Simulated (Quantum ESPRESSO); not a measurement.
# CuF2: which magnetic order is lowest, part 2 of 2

Aim: find out which collinear order of CuF2 costs least.

Quantum ESPRESSO 7.5; PBE; plane waves with GBRV 1.5 PBE potentials, no spin-orbit coupling.

So far, absolute magnetization (μB): step 2 (run 1, typed as ferro ++) 1.83.

### 3. Run 2, typed as antiferro +−

Input file pw.py:

```python
from ase import Atoms
from ase.calculators.espresso import Espresso, EspressoProfile

atoms = Atoms(['Cu', 'Cu', 'F', 'F', 'F', 'F'],
    cell=[[3.32, 0.0, 0.0],
         [0.0, 4.54, 0.0],
         [-2.7868683, 0.0, 4.55893305]],
    scaled_positions=[[0.0, 0.0, 0.0],
         [0.0, 0.5, 0.5],
         [0.256, 0.3, 0.3],
         [0.744, 0.8, 0.2],
         [0.744, 0.7, 0.7],
         [0.256, 0.2, 0.8]],
    pbc=True,
    magmoms=[1.0, -1.0, 0.0, 0.0, 0.0, 0.0])
input_data = {
    'control': {'calculation': 'scf', 'prefix': 'pwscf', 'outdir': './tmp', 'disk_io': 'nowf'},
    'system': {'ecutwfc': 40.0, 'ecutrho': 280.0, 'nbnd': 44, 'occupations': 'smearing', 'smearing': 'fd', 'degauss': 0.00734986, 'nspin': 2},
    'electrons': {'conv_thr': 1.2e-08, 'electron_maxstep': 150, 'mixing_beta': 0.3},
}
atoms.calc = Espresso(
    profile=EspressoProfile(command='mpirun -n 4 pw.x -nk 4', pseudo_dir='pseudo'),
    pseudopotentials={'Cu': 'cu_pbe_v1.2.uspp.F.UPF', 'F': 'f_pbe_v1.4.uspp.F.UPF'},
    input_data=input_data,
    kpts=(8, 8, 8),
    koffset=(0, 0, 0))
atoms.get_potential_energy()
energy = atoms.calc.results['free_energy']
print(f'free energy: {energy:.6f} eV')
print('site moments (muB):', atoms.get_magnetic_moments().round(3))
```

The run is started by

```bash
OMP_NUM_THREADS=1 python3 pw.py > pw.log
```

What it wrote:

```text
[banner, memory and clock lines left out]
free energy: -13633.684391 eV
site moments (muB): [ 0.588 -0.587 -0.001  0.001 -0.001  0.001]

--- espresso.pwo ---
Program PWSCF v.7.5 starts

Warning: card &CELL ignored
Warning: card &FCP ignored
Warning: card &RISM ignored

     Message from routine setup:
     using ibrav=0 with symmetry is DISCOURAGED, use correct ibrav instead

     bravais-lattice index     =            0
     lattice parameter (alat)  =       6.2739  a.u.
     unit-cell volume          =     463.7178 (a.u.)^3
     number of atoms/cell      =            6
     number of atomic types    =            3
     number of electrons       =        66.00
     number of Kohn-Sham states=           44
     kinetic-energy cutoff     =      40.0000  Ry
     charge density cutoff     =     280.0000  Ry
     scf convergence threshold =      1.2E-08
     mixing beta               =       0.3000
     number of iterations used =            8  plain     mixing
     Exchange-correlation=  SLA  PW   PBX  PBC
                           (   1   4   3   4   0   0   0)

     celldm(1)=   6.273891  celldm(2)=   0.000000  celldm(3)=   0.000000
     celldm(4)=   0.000000  celldm(5)=   0.000000  celldm(6)=   0.000000

     crystal axes: (cart. coord. in units of alat)
               a(1) = (   1.000000   0.000000   0.000000 )
               a(2) = (   0.000000   1.367470   0.000000 )
               a(3) = (  -0.839418   0.000000   1.373173 )

     reciprocal axes: (cart. coord. in units 2 pi/alat)
               b(1) = (  1.000000 -0.000000  0.611298 )
               b(2) = (  0.000000  0.731278 -0.000000 )
               b(3) = (  0.000000  0.000000  0.728241 )

     PseudoPot. # 1 for Cu read from file:
     cu_pbe_v1.2.uspp.F.UPF
     Pseudo is Ultrasoft + core correction, Zval = 19.0

     PseudoPot. # 2 for Cu read from file:
     cu_pbe_v1.2.uspp.F.UPF
     Pseudo is Ultrasoft + core correction, Zval = 19.0

     PseudoPot. # 3 for F  read from file:
     f_pbe_v1.4.uspp.F.UPF
     Pseudo is Ultrasoft, Zval =  7.0

     atomic species   valence    mass     pseudopotential
     Cu               19.00    63.54600     Cu( 1.00)
     Cu1              19.00    63.54600     Cu( 1.00)
     F                 7.00    18.99840     F ( 1.00)

     Starting magnetic structure
     atomic species   magnetization
     Cu              0.053
     Cu1            -0.053
     F               0.000

      2 Sym. Ops., with inversion, found

   Cartesian axes

     site n.     atom                  positions (alat units)
         1        Cu     tau(   1) = (   0.0000000   0.0000000   0.0000000  )
         2        Cu1    tau(   2) = (  -0.4197091   0.6837349   0.6865863  )
         3        F      tau(   3) = (   0.0041746   0.4102410   0.4119518  )
         4        F      tau(   4) = (   0.5761164   1.0939759   0.2746345  )
         5        F      tau(   5) = (   0.1564073   0.9572289   0.9612208  )
         6        F      tau(   6) = (  -0.4155345   0.2734940   1.0985381  )

     number of k points=   260  Fermi-Dirac smearing, width (Ry)=  0.0073

     Number of k-points >= 100: set verbosity='high' to print them.

     Dense  grid:    36723 G-vectors     FFT dimensions: (  36,  45,  54)

     Smooth grid:    15901 G-vectors     FFT dimensions: (  25,  36,  45)

     Generating pointlists ...
     new r_m :   0.2369 (alat units)  1.4865 (a.u.) for type    1
     new r_m :   0.2369 (alat units)  1.4865 (a.u.) for type    2
     new r_m :   0.2369 (alat units)  1.4865 (a.u.) for type    3

     Initial potential from superposition of free atoms

     starting charge      64.0000, renormalised to      66.0000
     Starting wfcs are   42 randomized atomic wfcs +    2 random wfcs

     Self-consistent Calculation

     iteration #  1     ecut=    40.00 Ry     beta= 0.30
     Davidson diagonalization with overlap
     ethr =  1.00E-02,  avg # of iterations =  5.6

     total energy              =   -1001.89260653 Ry
     estimated scf accuracy    <       0.77057920 Ry

     total magnetization       =    -0.00 Bohr mag/cell
     absolute magnetization    =     1.56 Bohr mag/cell

     iteration #  2     ecut=    40.00 Ry     beta= 0.30
     Davidson diagonalization with overlap
     ethr =  1.17E-03,  avg # of iterations =  2.0

     total energy              =   -1002.04479636 Ry
     estimated scf accuracy    <       0.09394826 Ry

     total magnetization       =    -0.00 Bohr mag/cell
     absolute magnetization    =     1.26 Bohr mag/cell

     [... further iterations left out ...]

     iteration # 12     ecut=    40.00 Ry     beta= 0.30
     Davidson diagonalization with overlap
     ethr =  1.52E-09,  avg # of iterations =  1.3

     total energy              =   -1002.05740780 Ry
     estimated scf accuracy    <       0.00000015 Ry

     total magnetization       =    -0.00 Bohr mag/cell
     absolute magnetization    =     1.52 Bohr mag/cell

     iteration # 13     ecut=    40.00 Ry     beta= 0.30
     Davidson diagonalization with overlap
     ethr =  2.23E-10,  avg # of iterations =  2.1

     Magnetic moment per site  (integrated on atomic sphere of radius R)
     atom   1 (R=0.237)  charge= 16.2827  magn=  0.5875
     atom   2 (R=0.237)  charge= 16.2835  magn= -0.5874
     atom   3 (R=0.237)  charge=  6.3204  magn= -0.0012
     atom   4 (R=0.237)  charge=  6.3199  magn=  0.0012
     atom   5 (R=0.237)  charge=  6.3204  magn= -0.0012
     atom   6 (R=0.237)  charge=  6.3199  magn=  0.0012

     End of self-consistent calculation

     Number of k-points >= 100: set verbosity='high' to print the bands.

     the Fermi energy is     6.1886 ev

!    total energy              =   -1002.05740790 Ry
     estimated scf accuracy    <          1.5E-09 Ry
     smearing contrib. (-TS)   =      -0.00342695 Ry
     internal energy E=F+TS    =   -1002.05398095 Ry

     The total energy is F=E-TS. E is the sum of the following terms:
     one-electron contribution =    -791.89592039 Ry
     hartree contribution      =     426.40240659 Ry
     xc contribution           =    -114.95208685 Ry
     ewald contribution        =    -521.60838029 Ry

     total magnetization       =    -0.00 Bohr mag/cell
     absolute magnetization    =     1.52 Bohr mag/cell

     convergence has been achieved in  13 iterations
```

It took 3.2 min on 4 MPI ranks of Arm Neoverse V2, shared host; peak memory 1.2 GiB; 13 min of CPU time.

Spin moment in the atom's sphere by atom:

| atom | spin moment in the atom's sphere (μB) |
| --- | --- |
| Cu1 | 0.588 |
| Cu2 | -0.587 |
| F3 | -0.001 |
| F4 | 0.001 |
| F5 | -0.001 |
| F6 | 0.001 |

This step gave:

- smearing term TS: 0.04663 eV
- magnetization: 0 μB
- absolute magnetization: 1.518 μB
- final state: antiferromagnetic

### 4. Run 3, typed as no spin polarisation

Changes to pw.py since step 3:

```diff
@@ -13,7 +13,6 @@
          [0.256, 0.2, 0.8]],
-    pbc=True,
-    magmoms=[1.0, -1.0, 0.0, 0.0, 0.0, 0.0])
+    pbc=True)
 input_data = {
     'control': {'calculation': 'scf', 'prefix': 'pwscf', 'outdir': './tmp', 'disk_io': 'nowf'},
-    'system': {'ecutwfc': 40.0, 'ecutrho': 280.0, 'nbnd': 44, 'occupations': 'smearing', 'smearing': 'fd', 'degauss': 0.00734986, 'nspin': 2},
+    'system': {'ecutwfc': 40.0, 'ecutrho': 280.0, 'nbnd': 44, 'occupations': 'smearing', 'smearing': 'fd', 'degauss': 0.00734986},
     'electrons': {'conv_thr': 1.2e-08, 'electron_maxstep': 150, 'mixing_beta': 0.3},
@@ -29,2 +28 @@
 print(f'free energy: {energy:.6f} eV')
-print('site moments (muB):', atoms.get_magnetic_moments().round(3))
```

The run is started by

```bash
OMP_NUM_THREADS=1 python3 pw.py > pw.log
```

What it wrote:

```text
     [... lines left out ...]
free energy: -13633.569827 eV
--- espresso.pwo ---
Program PWSCF v.7.5 starts
     [... lines left out ...]
     number of atoms/cell      =            6
     [... lines left out ...]
     number of electrons       =        66.00
     number of Kohn-Sham states=           44
     kinetic-energy cutoff     =      40.0000  Ry
     charge density cutoff     =     280.0000  Ry
     scf convergence threshold =      1.2E-08
     [... lines left out ...]
      4 Sym. Ops., with inversion, found ( 2 have fractional translation)
     [... lines left out ...]
     number of k points=   170  Fermi-Dirac smearing, width (Ry)=  0.0073
     [... lines left out ...]
     iteration # 11     ecut=    40.00 Ry     beta= 0.30
     [... lines left out ...]
     the Fermi energy is     6.1553 ev
!    total energy              =   -1002.04898762 Ry
     estimated scf accuracy    <          1.4E-09 Ry
     smearing contrib. (-TS)   =      -0.01012312 Ry
     [... lines left out ...]
     convergence has been achieved in  11 iterations
```

Run time: 56 s. Hardware: 4 MPI ranks; peak memory 0.65 GiB; 3.7 min of CPU time.

This step gave:

| Item | Value |
| --- | --- |
| smearing term TS | 0.1377 eV |
| final state | non-magnetic (no spin polarisation) |

### 5. An input with a fault

One input was spoiled on purpose, to see how the program answers.

Input file pw.in:

```
&CONTROL
  calculation = 'scf'
  prefix = 'pwscf'
  outdir = './tmp'
  pseudo_dir = './pseudo'
  disk_io = 'nowf'
/
&SYSTEM
  ibrav = 0
  nat = 6
  ntyp = 2
  ecutwfc = 40
  ecutrho = 280
  nbnd = 45
  occupations = 'smearing'
  smearing = 'fd'
  degauss = 0.00734986
  nspin = 2
  tot_magnetization = 400
  starting_magnetization(1) = 0.0526
  starting_magnetization(2) = 0
/
&ELECTRONS
  conv_thr = 1.2d-08
  electron_maxstep = 100
  mixing_beta = 0.3
/
ATOMIC_SPECIES
Cu     63.5460 cu_pbe_v1.2.uspp.F.UPF
F      18.9984 f_pbe_v1.4.uspp.F.UPF
CELL_PARAMETERS angstrom
   3.3200000000    0.0000000000    0.0000000000
   0.0000000000    4.5400000000    0.0000000000
  -2.7868682953    0.0000000000    4.5589330534
ATOMIC_POSITIONS crystal
Cu      0.0000000000    0.0000000000    0.0000000000
Cu      0.0000000000    0.5000000000    0.5000000000
F       0.2560000000    0.3000000000    0.3000000000
F       0.7440000000    0.8000000000    0.2000000000
F       0.7440000000    0.7000000000    0.7000000000
F       0.2560000000    0.2000000000    0.8000000000
K_POINTS automatic
8 8 8 0 0 0
```

The run is started by

```bash
OMP_NUM_THREADS=1 mpirun -n 4 pw.x -nk 4 -in pw.in > pw.out
```

What it wrote:

```text
     [... lines left out ...]
Program PWSCF v.7.5 starts
     Error in routine setup (1):
     too few spin up bands
 %%%%%%%%%%%%%%%%%%%%%%%%%%%%%%%%%%%%%%%%%%%%%%%%%%%%%%%%%%%%%%%%%%%%%%%%%%%%%%
     stopping ...
```

Elapsed: 0.59 s, on 4 MPI ranks; peak memory 0.05 GiB.

The program refused the input before any cycle.

The program's message: “setup (1): too few spin up bands”

The fault put into the input: tot_magnetization larger than the electron count.

### 6. Ranking

An order is kept where moments of 0.15 μB or more survive with the typed signs; meshes match where a doubled cell samples the same k points as the first cell.

Orders:

| start | final state | typed order kept | energy over the lowest (meV a seeded atom) | largest site moment (μB) | net moment (μB a cell of the first run) | mesh matched | CPU time (s) |
| --- | --- | --- | --- | --- | --- | --- | --- |
| ferro ++ | ferromagnetic | yes | 24.21 | 0.6485 | 1.752 | yes | 532.8 |
| antiferro +- | antiferromagnetic | yes | 0 | 0.5875 | 0 | yes | 771.9 |
| no spin polarisation | non-magnetic | - | 57.28 | 0 | 0 | yes | 223.7 |

### 7. Summary of results

| Item | Value |
| --- | --- |
| lowest state found | antiferromagnetic (from antiferro +-) |
| largest site moment | 0.587 μB |
| next state with moments | ferromagnetic, 24.2 meV a seeded atom higher |
| state without moments | 57.3 meV a seeded atom higher |

The smearing terms TS of the orders run from 23 to 36 meV a seeded atom, so the differences would change at a smaller width: an order with a larger TS is lowered more by the smearing. Only these 3 starts were compared; other wavevectors, canted and longer-period orders were not. Energies are free energies at an electronic temperature of 1160 K, which lowers moments and differences where the moments are itinerant. No Hubbard term acts here. In such compounds local and semilocal functionals without one often delocalise the d electrons, and can shrink or lose moments and miss the size, sign and order of the couplings. The smearing term is large for its width, so states at the Fermi level are partly filled: at this level the cell is a metal or has a gap of a few widths at most. By charge balance Cu is d9; such ions mostly distort their surroundings (Jahn–Teller), and their compounds are mostly insulators, which a run without U in an unrelaxed cell can miss.

[Logs and program files are shortened in this print: banners, set-up blocks, solver, clock and traceback lines can be left out without a mark of their own.]

[Logs are printed without paths, hosts, clocks, repeated set-up lines and the standing remarks that a program may print on its own settings, such as how far it seeks lower states.]

[Hosts, paths, dates, database ids (printed as entryN), source tags and the programs' standing remarks are cut or masked in the printed files.]

[Where a cell is said to come from a database of computed structures, the database is the Materials Project.]
